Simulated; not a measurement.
## Pt_Ga in GaN (F-43m), charge −1

Aim: the structure, spin and electronic states of Pt_Ga in GaN (F-43m) with charge −1. The model is a cell of 54 host atoms with 1 Ga taken out and 1 Pt put in.

Calculated with an electronic-structure code; plane-wave PAW DFT, r2SCAN; relaxation and single points of a defect supercell at fixed charge in a uniform background.

### Step 1. Set-up

The cell holds 54 atoms: 26 Ga, 27 N and 1 Pt. Cell: a = 9.542 Å, b = 9.542 Å, c = 9.542 Å, α = 60.0°, β = 60.0°, γ = 60.0°. It derives from GaN (space group F-43m). Nearest the centre at fractional (0.333, 0.667, 0.667): Pt35 at 0.00 Å, N30 at 1.95 Å, N18 at 1.95 Å, N34 at 1.95 Å, N36 at 1.95 Å, Ga33 at 3.18 Å, Ga17 at 3.18 Å, Ga29 at 3.18 Å. The cell carries charge −1.

As a file:

```xyz
54
Lattice="0.0000 6.7473 6.7473 6.7473 0.0000 6.7473 6.7473 6.7473 0.0000" Properties=species:S:1:pos:R:3 pbc="T T T"
Ga    0.0000    0.0000    0.0000
N     1.1245    1.1245    1.1245
Ga    2.2491    2.2491    0.0000
N     3.3736    3.3736    1.1245
Ga    4.4982    4.4982    0.0000
N     5.6227    5.6227    1.1245
Ga    2.2491    0.0000    2.2491
N     3.3736    1.1245    3.3736
Ga    4.4982    2.2491    2.2491
N     5.6227    3.3736    3.3736
Ga    6.7473    4.4982    2.2491
N     7.8718    5.6227    3.3736
Ga    4.4982    0.0000    4.4982
N     5.6227    1.1245    5.6227
Ga    6.7473    2.2491    4.4982
N     7.8718    3.3736    5.6227
Ga    8.9964    4.4982    4.4982
N    10.1209    5.6227    5.6227
Ga    0.0000    2.2491    2.2491
N     1.1245    3.3736    3.3736
Ga    2.2491    4.4982    2.2491
N     3.3736    5.6227    3.3736
Ga    4.4982    6.7473    2.2491
N     5.6227    7.8718    3.3736
Ga    2.2491    2.2491    4.4982
N     3.3736    3.3736    5.6227
Ga    4.4982    4.4982    4.4982
N     5.6227    5.6227    5.6227
Ga    6.7473    6.7473    4.4982
N     7.8718    7.8718    5.6227
Ga    4.4982    2.2491    6.7473
N     5.6227    3.3736    7.8718
Ga    6.7473    4.4982    6.7473
N     7.8718    5.6227    7.8718
Pt    8.9964    6.7473    6.7473
N    10.1209    7.8718    7.8718
Ga    0.0000    4.4982    4.4982
N     1.1245    5.6227    5.6227
Ga    2.2491    6.7473    4.4982
N     3.3736    7.8718    5.6227
Ga    4.4982    8.9964    4.4982
N     5.6227   10.1209    5.6227
Ga    2.2491    4.4982    6.7473
N     3.3736    5.6227    7.8718
Ga    4.4982    6.7473    6.7473
N     5.6227    7.8718    7.8718
Ga    6.7473    8.9964    6.7473
N     7.8718   10.1209    7.8718
Ga    4.4982    4.4982    8.9964
N     5.6227    5.6227   10.1209
Ga    6.7473    6.7473    8.9964
N     7.8718    7.8718   10.1209
Ga    8.9964    8.9964    8.9964
N    10.1209   10.1209   10.1209
```

Known beforehand: the electronic dielectric constant, 6.00, and the static one, 10.56, computed on the host (DFPT, PBEsol, on the r2SCAN cell), and a cell off the functional's own equilibrium shifts the ionic part.

The cell's shortest repeat is 9.5 Å.

### Step 2. Relaxation, r2SCAN

Random displacements of about 0.05 Å break the site symmetry at the start, so that the relaxation can reach a distorted minimum if there is one. Forces are taken on a 2×2×2 shifted mesh. The cell holds 1 electron more than the neutral one, with a uniform background that keeps it neutral on the whole.

File qm1.relax/input.yaml:

```yaml
crystal:
  lattice:
    - [0.0, 2.24909694, 2.24909694]
    - [2.24909694, 0.0, 2.24909694]
    - [2.24909694, 2.24909694, 0.0]
  atoms:
    - { symbol: Ga, position: [0.0, 0.0, 0.0] }
    - { symbol: "N", position: [0.25, 0.25, 0.25] }
  supercell: [3, 3, 3]
  defects: [{ substitution: { at: 34, symbol: Pt } }]
total_charge: -1
basis:
  ecutwfc: 500
  xc_grid: 2
hamiltonian:
  xc: r2scan
  pseudopotentials: { kind: paw, paw: { folder: soft_1 } }
kpoints:
  mp_grid: { grid: [2, 2, 2], shift: [0.5, 0.5, 0.5] }
scf:
  occupations: { method: fixed }
  max_iter: 60
output:
  forces: true
  charged_corrections: { epsilon: 6.0, static_epsilon: 10.56 }
relax:
  f_tol: 0.02
  max_steps: 80
  random_displacement: { amplitude: 0.05, seed: 152 }
checkpoint:
  write: "../qm1.relax.run"
  compress: false
  write_wavefunctions: true
  write_every: 100000
```

The run is started by

```console
> dft run input.yaml --threads 4 --pin off --max-ram 15073MiB --backend cpu --events-out ev --progress --plain --runs-dir out
```

Numbers of over 12 decimals in the logs are rounded to 6 here.

The program printed:

```text
[... repeated set-up lines and file paths are left out, and long positions are rounded to six places ...]
Engine: dft, x86_64-unknown-linux-gnu
Pseudopotentials: kind: paw
Pseudopotential: Ga, paw, valence charge 13, recommended cutoff 500 eV (meta_gga), soft_1/Ga.paw
Pseudopotential: N, paw, valence charge 5, recommended cutoff 500 eV (meta_gga), soft_1/N.paw
Pseudopotential: Pt, paw, valence charge 18, recommended cutoff 500 eV (meta_gga), soft_1/Pt.paw
Functional definition: r2SCAN
  parameter k0 = 0.174
  parameter k1 = 0.065
  parameter a1 = 4.9479
  exchange = r2scan_x(k0 = k0, k1 = k1, a1 = a1)
  correlation = r2scan_c
Crystal: 54 atoms, lattice volume = 614.353 Å³
Basis set: ecut = 500 eV, 15593 PW (Γ), exchange–correlation on 144×144×144 points (8 copies of the dense FFT grid, shifted against one another)
Bands: 300, of which v1, the nominal top of the filled ones, is band 246 counted from 1 (245 counted from 0)
Symmetry: 1 space group operations
k-points: 4 of 8 (time reversal used)
Non-local potential: Ga, projectors of the file, l = 0: 2, l = 1: 2, l = 2: 3, l = 3: 1
Non-local potential: N, projectors of the file, l = 0: 2, l = 1: 2, l = 2: 1
Non-local potential: Pt, projectors of the file, l = 0: 3, l = 1: 2, l = 2: 2, l = 3: 1
PAW form: soft (Blöchl's): semilocal exchange-correlation on the pseudo side does not see the compensation charge
PAW frozen core: Ga, regenerated for the run's functional (the file was generated under x = pbe(κ = 0.804, μ = 0.219515), c = pbe(β = 0.066725))
PAW frozen core: N, regenerated for the run's functional (the file was generated under x = pbe(κ = 0.804, μ = 0.219515), c = pbe(β = 0.066725))
PAW frozen core: Pt, regenerated for the run's functional (the file was generated under x = pbe(κ = 0.804, μ = 0.219515), c = pbe(β = 0.066725))
PAW one-centre angular grid: Ga, 590 points (default); XC on 160 Gauss nodes
PAW one-centre angular grid: N, 302 points (default); XC on 160 Gauss nodes
PAW one-centre angular grid: Pt, 590 points (default); XC on 160 Gauss nodes
Initial density: superposition of atomic densities (chi_scale 0.1, normalization cell, long waves kept (reshape's long-wave potential 0.20 eV rms))
Initial wavefunctions: pseudopotential atomic-orbital guess
Functional: x = r2scan, c = r2scan; τ floored in thin density (d = 2e-4 eV/Å³)
SCF iter   1: F=—  HF=-121506.236076 eV  |F-HF|=—  |Δ(HF+E_count)|=         —  Δρ=1.26e-1  dr2=1.38e2  dr2_τ=1.10e1  ethr=3.10e-3  ⟨swp⟩=4.8  Hψ=3193  notcnv=0  defer=203
preconditioner: auto → Resta (q_TF=auto, 2.629 Å⁻¹)  ε∞=4.6  [insulator: Δε(μ)=0.281 eV  Ē_g=17.486 eV  n_scr=168 (ndim 8)  ℏωp=33.0 eV  f_vac=0.000  ε∞_Penn≈4.6]
SCF iter   2: F=—  HF=-121492.944252 eV  |F-HF|=—  |Δ(HF+E_count)|=    1.33e1  Δρ=6.57e-2  dr2=3.05e1  dr2_τ=8.28e0  ethr=3.10e-3  ⟨swp⟩=4.0  Hψ=2676  notcnv=0  defer=207
SCF iter   3: F=—  HF=-121489.698685 eV  |F-HF|=—  |Δ(HF+E_count)|=    3.25e0  Δρ=3.44e-2  dr2=4.78e0  dr2_τ=2.50e-1  ethr=3.10e-3  ⟨swp⟩=3.0  Hψ=2318  notcnv=0  defer=208
SCF iter   4: F=—  HF=-121489.961941 eV  |F-HF|=—  |Δ(HF+E_count)|=   2.63e-1  Δρ=1.25e-2  dr2=1.63e0  dr2_τ=1.13e-1  ethr=9.71e-4  ⟨swp⟩=3.0  Hψ=1558  notcnv=0  defer=207
SCF iter   5: F=—  HF=-121489.886240 eV  |F-HF|=—  |Δ(HF+E_count)|=   7.57e-2  Δρ=1.20e-2  dr2=6.66e-1  dr2_τ=8.31e-2  ethr=3.32e-4  ⟨swp⟩=3.0  Hψ=2304  notcnv=0  defer=208
SCF iter   6: F=—  HF=-121489.834914 eV  |F-HF|=—  |Δ(HF+E_count)|=   5.13e-2  Δρ=3.80e-3  dr2=7.69e-2  dr2_τ=1.11e-2  ethr=1.35e-4  ⟨swp⟩=2.8  Hψ=1736  notcnv=0  defer=208
SCF iter   7: F=—  HF=-121489.833048 eV  |F-HF|=—  |Δ(HF+E_count)|=   1.87e-3  Δρ=1.64e-3  dr2=1.01e-2  dr2_τ=1.47e-3  ethr=1.56e-5  ⟨swp⟩=2.2  Hψ=1902  notcnv=0  defer=208
SCF iter   8: F=—  HF=-121489.835622 eV  |F-HF|=—  |Δ(HF+E_count)|=   2.57e-3  Δρ=1.17e-3  dr2=5.81e-3  dr2_τ=7.71e-4  ethr=2.06e-6  ⟨swp⟩=2.0  Hψ=1994  notcnv=0  defer=208
SCF iter   9: F=—  HF=-121489.835599 eV  |F-HF|=—  |Δ(HF+E_count)|=   2.31e-5  Δρ=4.44e-4  dr2=9.16e-4  dr2_τ=1.64e-4  ethr=1.18e-6  ⟨swp⟩=2.0  Hψ=1466  notcnv=0  defer=208
SCF iter  10: F=—  HF=-121489.835542 eV  |F-HF|=—  |Δ(HF+E_count)|=   5.73e-5  Δρ=8.28e-5  dr2=3.19e-5  dr2_τ=5.13e-6  ethr=1.86e-7  ⟨swp⟩=2.0  Hψ=1866  notcnv=0  defer=208
SCF iter  11: F=-121489.835558 eV  HF=-121489.835557 eV  |F-HF|=5.82e-7  |Δ(HF+E_count)|=   1.54e-5  Δρ=3.67e-5  dr2=6.48e-6  dr2_τ=8.35e-7  ethr=2.03e-9  ⟨swp⟩=4.0  Hψ=4168  notcnv=0
SCF 1 converged in 11 iterations: F = -121489.835558 eV  dr2 = 6.48e-6
  greatest PAW one-centre occupation: 1.000 electrons in one spin orbital (limit 2), on the Pt atom at site 34 (counted from 0), in its partial waves of l = 0
relax step   1: F+E_penalty+E_count = -121489.83555761 eV  Δ(F+E_penalty+E_count) = +0.000e0 eV  max|allowed force component| = 3.911e0 eV/Å  Δτ_max = 0.0000 Å  (11 SCF iters, dr2 threshold 1.00e-5 eV, accepted)
[... the SCF cycles and remarks between the steps are left out from here to the last step ...]
relax step   2: F+E_penalty+E_count = -121491.94289963 eV  Δ(F+E_penalty+E_count) = -2.107e0 eV  max|allowed force component| = 1.733e0 eV/Å  Δτ_max = 0.1356 Å  (8 SCF iters, dr2 threshold 1.00e-4 eV, accepted)
relax step   3: F+E_penalty+E_count = -121492.64095994 eV  Δ(F+E_penalty+E_count) = -6.981e-1 eV  max|allowed force component| = 3.311e-1 eV/Å  Δτ_max = 0.2000 Å  (7 SCF iters, dr2 threshold 1.00e-4 eV, accepted)
relax step   4: F+E_penalty+E_count = -121492.74362116 eV  Δ(F+E_penalty+E_count) = -1.027e-1 eV  max|allowed force component| = 4.049e-1 eV/Å  Δτ_max = 0.1554 Å  (7 SCF iters, dr2 threshold 6.85e-6 eV, accepted)
relax step   5: F+E_penalty+E_count = -121492.78291817 eV  Δ(F+E_penalty+E_count) = -3.930e-2 eV  max|allowed force component| = 4.647e-1 eV/Å  Δτ_max = 0.0745 Å  (7 SCF iters, dr2 threshold 1.02e-5 eV, accepted)
relax step   6: F+E_penalty+E_count = -121492.81550506 eV  Δ(F+E_penalty+E_count) = -3.259e-2 eV  max|allowed force component| = 2.073e-1 eV/Å  Δτ_max = 0.0418 Å  (5 SCF iters, dr2 threshold 1.00e-4 eV, accepted)
relax step   7: F+E_penalty+E_count = -121492.82873005 eV  Δ(F+E_penalty+E_count) = -1.322e-2 eV  max|allowed force component| = 1.102e-1 eV/Å  Δτ_max = 0.0471 Å  (7 SCF iters, dr2 threshold 8.55e-6 eV, accepted)
relax step   8: F+E_penalty+E_count = -121492.83044280 eV  Δ(F+E_penalty+E_count) = -1.713e-3 eV  max|allowed force component| = 8.126e-2 eV/Å  Δτ_max = 0.0224 Å  (6 SCF iters, dr2 threshold 2.42e-6 eV, accepted)
relax step   9: F+E_penalty+E_count = -121492.83155980 eV  Δ(F+E_penalty+E_count) = -1.117e-3 eV  max|allowed force component| = 8.393e-3 eV/Å  Δτ_max = 0.0078 Å  (5 SCF iters, dr2 threshold 1.87e-6 eV, accepted)
iter 1 solved again at ethr=1.75e-10 eV; its pass at ethr=3.10e-3 eV (dr2=8.63e-7 eV) is discarded
SCF iter   1: F=—  HF=-121492.831560 eV  |F-HF|=—  |Δ(HF+E_count)|=         —  Δρ=1.32e-5  dr2=8.63e-7  dr2_τ=9.14e-8  ethr=1.75e-10  ⟨swp⟩=1.0  Hψ=3048  notcnv=0  defer=198
SCF iter   2: F=—  HF=-121492.831560 eV  |F-HF|=—  |Δ(HF+E_count)|=   1.42e-7  Δρ=7.59e-6  dr2=3.05e-7  dr2_τ=1.66e-8  ethr=1.75e-10  ⟨swp⟩=2.0  Hψ=1879  notcnv=0  defer=198
SCF iter   3: F=—  HF=-121492.831560 eV  |F-HF|=—  |Δ(HF+E_count)|=   1.31e-7  Δρ=4.18e-6  dr2=1.19e-7  dr2_τ=1.92e-8  ethr=6.19e-11  ⟨swp⟩=2.0  Hψ=1982  notcnv=0  defer=198
SCF iter   4: F=-121492.831560 eV  HF=-121492.831560 eV  |F-HF|=2.91e-11  |Δ(HF+E_count)|=   3.07e-9  Δρ=7.87e-7  dr2=2.88e-9  dr2_τ=2.50e-10  ethr=2.03e-11  ⟨swp⟩=3.8  Hψ=3187  notcnv=0
SCF 10 converged in 4 iterations: F = -121492.831560 eV  dr2 = 2.88e-9
relax step  10: F+E_penalty+E_count = -121492.83156002 eV  Δ(F+E_penalty+E_count) = -2.199e-7 eV  max|allowed force component| = 8.313e-3 eV/Å  Δτ_max = 0.0000 Å  (4 SCF iters, accepted)
NSCF: frozen V_eff on 4 k-points
the band table was solved once a step of the walk had ended and its energy, with any forces and stress, was formed, with the checks that follow a solve (4687 applications of the Hamiltonian). They found nothing against the state; [...]
iter 1 solved again at ethr=1.00e-12 eV; its pass at ethr=3.10e-3 eV (dr2=2.89e-9 eV) is discarded
SCF iter   1: F=—  HF=-121492.831560 eV  |F-HF|=—  |Δ(HF+E_count)|=         —  Δρ=7.86e-7  dr2=2.88e-9  dr2_τ=2.51e-10  ethr=1.00e-12  ⟨swp⟩=2.0  Hψ=4304  notcnv=0
SCF iter   2: F=-121492.831560 eV  HF=-121492.831560 eV  |F-HF|=2.47e-10  |Δ(HF+E_count)|=  3.49e-10  Δρ=4.47e-7  dr2=9.42e-10  dr2_τ=5.63e-11  ethr=1.00e-12  ⟨swp⟩=2.0  Hψ=2200  notcnv=0
SCF 11 converged in 2 iterations: F = -121492.831560 eV  dr2 = 9.42e-10
NSCF: frozen V_eff on 4 k-points
the band table was solved once a step of the walk had ended and its energy, with any forces and stress, was formed, with the checks that follow a solve (3578 applications of the Hamiltonian). They found nothing against the state; [...]
SCF converged after 2 iterations
Free energy (F): -121492.831560 eV
Harris-Foulkes:  -121492.831560 eV  (|F-HF|=2.47e-10)
Internal energy: -121492.831560 eV  (E = F + TS)
E sigma→0 (E₀):  -121492.831560 eV
Fermi energy:    11.116885 eV
--- Per-component energies (eV) ---
  E_band       = -621.837877
  E_kinetic    = 7001.231460
  E_local      = -38847.238733  (includes V_loc(G=0)·N_el)
  E_nonlocal   = -1134.748604
  E_hartree    = 24142.207877
  E_xc         = -3302.898904
  E_vxc        = -4040.215729  (∫ρ·V_xc dr)
  E_paw        = -65318.412417  (= ΣΔE_a)
  E_vpaw       = -12109.417009  (= ΣTr[D̂ρ^β])
  E_aug_tail   = 0.001285  (compensation charges beyond the density's cutoff)
  E_vtau       = 224.133203  (kinetic-family band-sum trace: ∫τ·v_τ [+ j·A + Jᵃ·Aᵃ] dr)
  E_ewald      = -44014.963958
  E_core_change = -18.009565  (= ΣΔE_core)
  E_smearing   = -0.000000  (= −TS)
  E_closure    = 0.000000  (closes the sum)
  E_deformation_potential = -18.306003  (in the stress; not in F)
  Σ components = -121492.831560   (vs F -121492.831560, Δ=0.00e0)
--- Forces (eV/Å), atoms counted from 1 ---
  atom   1  Ga     0.00370285     0.00087992     0.00007756
  atom   2  N      0.00028979    -0.00123500    -0.00092991
  [... 14 atoms left out ...]
  atom  17  Ga    -0.00298970     0.00071173    -0.00172925
  atom  18  N     -0.00058726    -0.00645921    -0.00531132
  [... 6 atoms left out ...]
  atom  25  Ga    -0.00140603     0.00069322     0.00150042
  [... 3 atoms left out ...]
  atom  29  Ga    -0.00271501    -0.00492567    -0.00222085
  atom  30  N      0.00753579    -0.00492366    -0.00343012
  [... 2 atoms left out ...]
  atom  33  Ga    -0.00115265    -0.00187282    -0.00270039
  atom  34  N      0.00830783    -0.00174070    -0.00289571
  atom  35  Pt    -0.00442207     0.00692102     0.00394325
  atom  36  N      0.00064736     0.00788105     0.00760684
  [... 10 atoms left out ...]
  atom  47  Ga     0.00332368    -0.00285650     0.00447063
  [... 7 atoms left out ...]
  max |Σ_I F_I| component: 3.03e-3 eV/Å
--- Charged-cell corrections in eV (Makov–Payne, q = -1.000 e, ε = 10.560) ---
  F (periodic)     = -121492.831560  (uncorrected; the corrections below are reported, never added to it)
  E_corr1          = +0.231646  (monopole, q²α_M/2εL)
  F Makov-Payne    = -121492.599914  (F + E_corr1; no measured alignment; for a localised charge, not one spread in a band: unchecked)
  no potential alignment in this run, which stands beside a crystal: run the host's input off dft write-host-input, and read the two finished runs by dft place-levels (neither reads a slab, a wire or a sheet, whose cell leaves a vacuum)
--- Band table (eV) ---
  k-point 0: bands = ["-89.2387", "-43.1750", "-42.9955", "-42.2922", [... 292 left out ...] "19.0321", "19.1078", "19.2841", "19.6106"]
  k-point 1: bands = ["-89.2387", "-43.1750", "-42.9955", "-42.2922", [... 292 left out ...] "18.8524", "18.9281", "19.3402", "19.5826"]
  [... further k-points left out ...]
--- Relaxed structure (10 steps of the walk, 10 accepted, 0 SCFs on fresh bases) ---
  F+E_penalty+E_count = -121492.83156002 eV   max|allowed force component| = 8.313e-3 eV/Å
  atoms:
    - { symbol: Ga, position: [0.001219, 0.000562, 0.001035] }
    - { symbol: N, position: [0.084037, 0.084239, 0.084721] }
    [... 14 atoms left out ...]
    - { symbol: Ga, position: [0.000983, 0.666024, 0.666475] }
    - { symbol: N, position: [0.033972, 0.770771, 0.771228] }
    [... 6 atoms left out ...]
    - { symbol: Ga, position: [0.337404, 0.336571, -0.005570] }
    [... 3 atoms left out ...]
    - { symbol: Ga, position: [0.333466, 0.336081, 0.664050] }
    - { symbol: N, position: [0.429148, 0.408317, 0.742928] }
    [... 2 atoms left out ...]
    - { symbol: Ga, position: [0.333419, 0.663548, 0.336587] }
    - { symbol: N, position: [0.429128, 0.742485, 0.408731] }
    - { symbol: Pt, position: [0.284015, 0.665342, 0.665742] }
    - { symbol: N, position: [0.421465, 0.757280, 0.757759] }
    [... 10 atoms left out ...]
    - { symbol: Ga, position: [0.671642, 0.335627, 0.662948] }
    [... 7 atoms left out ...]
```

The job ended after 6.9 min (4 threads of Intel Xeon Platinum 8259CL at 2.50GHz (Skylake/Cascade Lake), shared host; peak memory 5.5 GiB; 26 min of CPU time).

Step by step:

```tsv
step	energy less that of the first step (eV)	largest force component (eV/Å)
1	0.0000	3.9112
2	-2.1073	1.7332
3	-2.8054	0.3311
4	-2.9081	0.4049
5	-2.9474	0.4647
6	-2.9799	0.2073
7	-2.9932	0.1102
8	-2.9949	0.0813
9	-2.9960	0.0084
10	-2.9960	0.0083
```

The atoms that moved most (Å, from the sites as typed, ahead of the random displacement, the mean shift of all atoms taken out):

```tsv
atom	dx	dy	dz	length
Pt35	-0.024	-0.342	-0.342	0.484
N18	0.275	-0.193	-0.193	0.387
N36	0.093	0.082	0.082	0.148
N34	-0.113	0.027	0.033	0.121
N30	-0.113	0.033	0.028	0.121
Ga5	0.067	-0.019	0.037	0.079
Ga13	0.067	0.037	-0.019	0.079
N46	-0.048	0.027	0.027	0.061
```

The largest force component ends at 0.0083 eV/Å, within the tolerance of 0.02 eV/Å. The energy fell by 3.00 eV, counted from the randomly displaced start.

Neighbours of Pt35 at the end:

```tsv
atom	distance (Å)
N18	1.982
N34	2.072
N30	2.072
N36	2.517
Ga17	2.694
Ga33	2.942
Ga29	2.942
Ga5	3.054
Ga13	3.054
```

[end of part 1 of 2]

[Logs are printed without paths, hosts, clocks, repeated set-up lines and the standing remarks that a program may print on its own settings, such as how far it seeks lower states.]

[Hosts, paths, dates, database ids (printed as entryN), source tags and the programs' standing remarks are cut or masked in the printed files.]

[A defect's name tells the site on which it was built; relaxed atoms can leave that site.]

[For some hosts the program warned that the k-mesh of the response run may be too coarse for force constants and the static dielectric constant; such warnings are not shown here.]
